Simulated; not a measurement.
# Charge state −1 of H_O in Na2WO4 (Fd-3m), part 2 of 2

Wanted: the geometry of H_O at charge −1 in Na2WO4 (Fd-3m), and the states that it brings. We take a cell of 56 host atoms with 1 O taken out and 1 H put in.

Plane-wave PAW DFT, PBEsol; relaxation and single points of a defect supercell at fixed charge in a uniform background.

So far: The starting structure; Geometry, PBEsol.

## Step 3: Single point on the relaxed structure

Level of this step: plane-wave PAW DFT, PBEsol; single point of a charged defect supercell on the structure relaxed with PBEsol; PAW set soft_1.

This run also reports how far each state near the gap is spread.

Contents of qm1.point/input.yaml:

```yaml
crystal:
  checkpoint: "../qm1.relax_smeared.run"
  host: checkpoint
total_charge: -1
basis:
  ecutwfc: 420
  xc_grid: 2
hamiltonian:
  xc: pbesol
  pseudopotentials: { kind: paw, paw: { folder: soft_1 }, xc_functional: pbe }
kpoints:
  mp_grid: { grid: [1, 1, 1] }
scf:
  occupations: { method: fermi_dirac, width: 0.01 }
  max_iter: 60
output:
  forces: true
  eigenvalues: true
  charged_corrections:
    epsilon: 2.86
    static_epsilon: 6.1
    defect_position: [0.386724, 0.386724, 0.386724]
  eigenstates: { localisation: true }
  populations: true
  band_densities: [{ bands: [v1, v1] }, { bands: [c1, c1] }]
  write_density: true
  write_potential: true
  volumetric_format: npy
checkpoint:
  read: "../qm1.relax_smeared.run"
  write: "../qm1.point.run"
  compress: false
  write_wavefunctions: false
  write_every: 100000
```

Started as:

```console
dft run input.yaml --threads 4 --pin off --max-ram 7536MiB --backend cpu --events-out ev --progress --plain --runs-dir out
```

Numbers of over 12 decimals in the logs are rounded to 6 here.

Output:

```text
[...]
crystal.checkpoint: the structure is that of <dir>, a `relax` run, at its step 15: its result, under pbesol at a charge of -1 e; 56 atoms read, 0 with a starting moment; crystal.structure_sha256 for this input is
[...]
Crystal: 56 atoms, lattice volume = 755.765 Å³
Basis set: ecut = 420 eV, 14771 PW (Γ), exchange–correlation on 128×128×128 points (8 copies of the dense FFT grid, shifted against one another)
Bands: 278, of which v1, the nominal top of the filled ones, is band 222 counted from 1 (221 counted from 0)
Symmetry: 1 space group operations
[...]
k-points: 1
[...]
Stability of the state it starts from, as read at its close in the unpolarized treatment: not read negative (Ritz values of 1 − χ₀K, real part plus size of imaginary part, from 0.84 to 1.2, by its mixing steps under no symmetry)
[...]
SCF iter   1: F=—  HF=-123105.176552 eV  |F-HF|=—  |Δ(HF+E_count)|=         —  Δρ=1.46e-6  dr2=1.59e-8  ethr=1.13e-11  ⟨swp⟩=3.0  Hψ=679  notcnv=0
[...]
SCF iter   2: F=-123105.176552 eV  HF=-123105.176552 eV  |F-HF|=1.95e-9  |Δ(HF+E_count)|=  2.62e-10  Δρ=7.67e-7  dr2=4.62e-9  ethr=3.58e-12  ⟨swp⟩=7.0  Hψ=1357  notcnv=0
SCF 1 converged in 2 iterations: F = -123105.176552 eV  dr2 = 4.62e-9
[...]
SCF converged after 2 iterations
Free energy (F): -123105.176552 eV
[...]
Internal energy: -123105.176552 eV  (E = F + TS)
E sigma→0 (E₀):  -123105.176552 eV
Fermi energy:    8.490671 eV
[...]
--- Forces (eV/Å), atoms counted from 1 ---
  atom   1  Na     0.00390167     0.00132547     0.00093903
  atom   2  Na    -0.00049370     0.00077999     0.00025953
  [... 2 atoms left out ...]
  atom   5  Na     0.00128492     0.00382470     0.00125542
  [... 3 atoms left out ...]
  atom   9  Na    -0.00068786    -0.00056594    -0.00095490
  [... 14 atoms left out ...]
  atom  24  W     -0.00013962    -0.00047959     0.00189382
  [... 1 atom left out ...]
  atom  26  O      0.00070019    -0.00083249    -0.00025695
  [... 7 atoms left out ...]
  atom  34  O     -0.00144898    -0.00034275     0.00050686
  [... 7 atoms left out ...]
  atom  42  O      0.00269265    -0.00196115    -0.00010247
  [... 4 atoms left out ...]
  atom  47  O     -0.00135654     0.00328293     0.00004142
  [... 4 atoms left out ...]
  atom  52  O     -0.00086471    -0.00066952    -0.00050326
  atom  53  H     -0.00060779     0.00154056    -0.00126246
  [... 3 atoms left out ...]
  max |Σ_I F_I| component: 7.59e-5 eV/Å
--- Charged-cell corrections in eV (Makov–Payne, q = -1.000 e, ε = 2.860 of the electrons, 6.100 with the ions) ---
[...]
E_corr1          = +0.784149  (monopole, q²α_M/2εL)
  F Makov-Payne    = n/a  (the rows are of the electrons' constant alone; dft place-levels tells what screens the charge)
[...]
--- Band table (eV) ---
[...]
--- Löwdin populations: 56 sites ---
  site symbol       q [e]
     0     Na      8.2979
     1     Na      8.2711
  [... 2 atoms left out ...]
     4     Na      8.2979
  [... 3 atoms left out ...]
     8     Na      8.3087
  [... 14 atoms left out ...]
    23      W     12.9679
  [... 1 atom left out ...]
    25      O      6.7398
  [... 7 atoms left out ...]
    33      O      6.7369
  [... 7 atoms left out ...]
    41      O      6.7768
  [... 4 atoms left out ...]
    46      O      6.7768
  [... 4 atoms left out ...]
    51      O      6.8011
    52      H      1.2986
  [... 3 atoms left out ...]
  spilling = 0.004757 (of n_electrons = 444.000000)
--- Band densities, each state counted as filled ---
  window                                       electrons  max residual (eV)  cut levels
  bands: [v1, v1]                               2.000000            9.3e-10           0
  bands: [c1, c1]                               2.000000             1.9e-5           0
```

Elapsed: 4.4 s, on 4 threads of Arm Neoverse V1, shared host; peak memory 0.9 GiB.

From eigenstates.tsv, first k-point; energies on the run's zero. The participation number counts the atoms that a state is spread over, of 56; bands count from 0.

| spin | band | energy (eV) | occupation | participation | largest share on | share |
| --- | --- | --- | --- | --- | --- | --- |
| both | 216 | 4.302 | 2.00 | 10.6 | O42 | 0.15 |
| both | 217 | 4.348 | 2.00 | 5.6 | O33 | 0.35 |
| both | 218 | 4.393 | 2.00 | 8.0 | O37 | 0.22 |
| both | 219 | 4.495 | 2.00 | 4.1 | O52 | 0.43 |
| both | 220 | 5.242 | 2.00 | 6.3 | H53 | 0.32 |
| both | 221 | 7.741 | 2.00 | 4.5 | W24 | 0.44 |
| both | 222 | 9.241 | 0.00 | 28.2 | W24 | 0.11 |
| both | 223 | 9.295 | 0.00 | 19.5 | W17 | 0.13 |
| both | 224 | 9.319 | 0.00 | 13.2 | W23 | 0.17 |
| both | 225 | 9.324 | 0.00 | 11.9 | W21 | 0.24 |
| both | 226 | 9.341 | 0.00 | 14.5 | W18 | 0.15 |

Under PBEsol at the zone centre alone, the highest filled state is spread over 4 of 56 atoms, and the lowest empty one, 1.50 eV above it, is spread over 28 of 56 atoms.

Valence electrons by atom (Löwdin), nearest atoms first, with the excess over far atoms of the same element, which can also hold differences between inequivalent host sites (the log counts sites from 0):

| atom | distance from the centre (Å) | electrons | excess |
| --- | --- | --- | --- |
| H53 | 1.72 | 1.299 | - |
| W24 | 2.04 | 12.968 | 0.686 |
| Na1 | 2.43 | 8.298 | 0.021 |
| Na5 | 2.44 | 8.298 | 0.021 |
| Na9 | 2.52 | 8.309 | 0.032 |
| O52 | 2.91 | 6.801 | 0.066 |
| O42 | 3.01 | 6.777 | 0.042 |
| O47 | 3.02 | 6.777 | 0.042 |

Smooth density of the highest filled band in the ac plane at fractional y = 0.387, through the centre, with atoms of Na and O and H within 0.45 Å of it.

Ten steps, logarithmic in the rise over the least value, from '_' (0.00 Å⁻³) to '@' (0.13 Å⁻³), each cell a mean:
```
____________________________________________________
________________::::..______________________....____
________________::==::______________________....____
__________________==++::..__________________________
__________________----::____________________________
__________________....______________________________
__....________::--====--..______..::::..____________
..::--::..__..==******++==..____++**++--..__________
..::======..::++##%%%%##++--..==%%@@##==::__________
__....--==..::++##@@@@%%**==::++%%@@##==..__________
______::::__..--**%%%%**==--..--::----::____________
______....______::------++++==--::__________________
__________......::==**##%%%%##++--::________________
__________..::--==**##%%@@@@%%**==::..______________
____..::::..--==++**##%%%%%%##**==--..____::::______
______::..::--==++**########**++==--..____::::______
__________::--==++++********++==--::..______________
__________::----==++++++++==--::..__________________
__________..::::----====----..__..__________________
____..::____......::::::::..__--==--________________
____::--::________----..______--++::________________
______..__________::::________........______________
__________________________________....______________
____________________________________________________
```
Columns run along a (9.1 Å), rows up along c (9.1 Å). Atoms in or near the plane, at fractional coordinates: Na at (0.12, 0.37), Na at (0.63, 0.87), Na at (0.38, 0.11), Na at (0.88, 0.62), O at (0.12, 0.63), O at (0.64, 0.13), O at (0.37, 0.86), O at (0.86, 0.36), O at (0.12, 0.11), O at (0.63, 0.61), H at (0.37, 0.57), O at (0.89, 0.89).

Smooth density of the lowest empty band in the ac plane at fractional y = 0.387, through the centre, with atoms of Na and O and H within 0.45 Å of it.

Ten steps, logarithmic in the rise over the least value, from '_' (0.000 Å⁻³) to '@' (0.051 Å⁻³), each cell a mean:
```
@@%%**==--::::....____..::::..______________::::==##
++**++==----::..__::::__......____________..**##++--
::--======--::__--**++--__......--..__..____++##++..
..::--======--..--++++::__..__..--::....::::--==..__
::::----====--..__::::__......______..::::------::..
::::::--------::........::::....__..::::--------::::
::::......::::::::--------::..____..::::::::::::::::
..______..__::------------::__::::..::::::..........
..__::++==....----------::..::++++==----::..==--....
..__--**++....::--::......__::****++==::::__::::....
..__..::..__..::....==++**==::::....::::..______..::
::::......::::::..::++##%%**--__....::....______..::
----::..::--==--::..==####**::..::::::..____..__..::
--::..::::--====--....--==--__::::::::....++**==__::
--::==##++==++++++==::....__..::::--::..--##%%++..--
==::==**++++******++++==----::::::----::::****--::--
==--::--==****##******++====--::::::----......::--==
========++****####******++====--....::----::::----==
--------++++********++++++++==--..__::==========----
::......--==++++++======++++====::::..--++++======--
..--****--::====--####----====--++##==::==++++====--
====%%@@**..::::..++**------::..**%%++..--======++++
%%**++**==....::......::----....==++::__::--==++**##
@@%%++::__..::::::::::::--::..____..____....::--**@@
```
Columns run along a (9.1 Å), rows up along c (9.1 Å). Atoms in or near the plane, at fractional coordinates: Na at (0.12, 0.37), Na at (0.63, 0.87), Na at (0.38, 0.11), Na at (0.88, 0.62), O at (0.12, 0.63), O at (0.64, 0.13), O at (0.37, 0.86), O at (0.86, 0.36), O at (0.12, 0.11), O at (0.63, 0.61), H at (0.37, 0.57), O at (0.89, 0.89).

Valence density in the ac plane at fractional y = 0.387, through the centre, with atoms of Na and O and H within 0.45 Å of it. It is the smooth field of the valence electrons, not physical close to the nuclei.

Ten steps, logarithmic in the rise over the least value, from '_' (0 e/Å³) to '@' (18 e/Å³), each cell a mean:
```
::::....________........______......______::--==----
::..__________..--====::..__..==**++::__..--**##**==
..__________..::++##**==::..--##@@%%==..::==##%%**==
..__________..--++####++::..--##@@%%==....--****++--
____________..::==++++--..__..--++==..____..------..
______........::::--::..______......________......__
__..::----::::........______....::::..______......__
..--++**++--::........____..::==++==--....--****==..
..==**##**==::....::::......--**####==::..++@@@@**..
..--++**++--....::====::::::==**####==::..++%%%%**..
__::--==--::....::--==::::::--==++++--..__::====::__
____......______..::::::::::::::::::..______________
____......________................________........__
__::++##++..__________......____________..--====::..
..==%%@@%%--__________________________..--++##**==..
..--##@@##::__________________________..--++##**==::
__..--++--..__________________________..::==++++--..
____....________________________..........::::::..__
__..::::..__________..______..::----::........______
..--==++==::____::++++--____::==**++==::..__________
::==####**--....++@@@@**....--++####==::..__________
::++####**--....++@@@@**....::++****==::__________..
::==++++==::____::****--____..::----::..________....
::::::::::..______....________......________....::::
```
Columns run along a (9.1 Å), rows up along c (9.1 Å). Atoms in or near the plane, at fractional coordinates: Na at (0.12, 0.37), Na at (0.63, 0.87), Na at (0.38, 0.11), Na at (0.88, 0.62), O at (0.12, 0.63), O at (0.64, 0.13), O at (0.37, 0.86), O at (0.86, 0.36), O at (0.12, 0.11), O at (0.63, 0.61), H at (0.37, 0.57), O at (0.89, 0.89).

From the caveats of place-levels on the PBEsol run of this state at the zone centre alone, each cut to its opening words:

- charge −1: its only k-point is the zone centre, where a defect's energies can be off by tenths of an eV or more
- charge −1: its alignment with the host at atomic sites is doubtful: the mean over the far sites moves by +0.1709 eV from their farther parts to their nearer, more than [...]
- charge −1: its displacements don't fall off away from the defect: farther atoms stand 0.053 Å off the host's places

## Step 4: Results

- charge: −1
- total moment: none, the run has no spin polarisation
- energy gained in the first finished relaxation of this state as set up: 2.64 eV, from the randomly displaced start
- largest displacement from the ideal sites: 1.72 Å
- neighbours of H53: W 1.84, W 2.02, O 2.32, O 2.32, O 2.38, O 2.38 Å
- correction by place-levels, image charge and alignment (PBEsol): 0.38 eV
- move of H53 off its site: 1.72 Å
- highest filled state at the first k-point: spread over 4 of 56 atoms
- lowest empty state at the first k-point: 1.50 eV above it, spread over 28 of 56 atoms

**Reading.** At charge −1 the cell relaxes by 2.64 eV from its start (a figure that depends in part on that start) in its first finished relaxation; after the last one (PBEsol) atoms stand up to 1.72 Å from the ideal sites; at the first k-point the highest filled state is spread over 4 of 56 atoms and the lowest empty one lies 1.50 eV above it. place-levels (PBEsol) holds charge −1 at 0 μB, and puts (+1/−1) at 3.94 eV above the valence top, with a gap of 4.98 eV. The energy fell by 2.641 eV from the randomly displaced start; against the sites as typed, H53 ends farthest off, by 1.72 Å, once the mean shift is taken out. H53 ends 1.72 Å from where it was put, so the defect's name tells the start alone. Against a neutral run at the same places, place-levels reads the difference in charge as narrow (1.38 Å where it is widest against the cell, wide from 1.58 Å); the carrier so read can be that of either run. What this leaves open: sampling at the zone centre alone can move energies of charged and open-shell states by tenths of an eV or more in cells of this size; PBEsol makes the gap too small and tends to spread out bound carriers; spin–orbit coupling, which can matter with heavy atoms, is left out.

[Logs are printed without paths, hosts, clocks, repeated set-up lines and the standing remarks that a program may print on its own settings, such as how far it seeks lower states.]

[Hosts, paths, dates, database ids (printed as entryN), source tags and the programs' standing remarks are cut or masked in the printed files.]

[A defect's name tells the site on which it was built; relaxed atoms can leave that site.]

[For some hosts the program warned that the k-mesh of the response run may be too coarse for force constants and the static dielectric constant; such warnings are not shown here.]
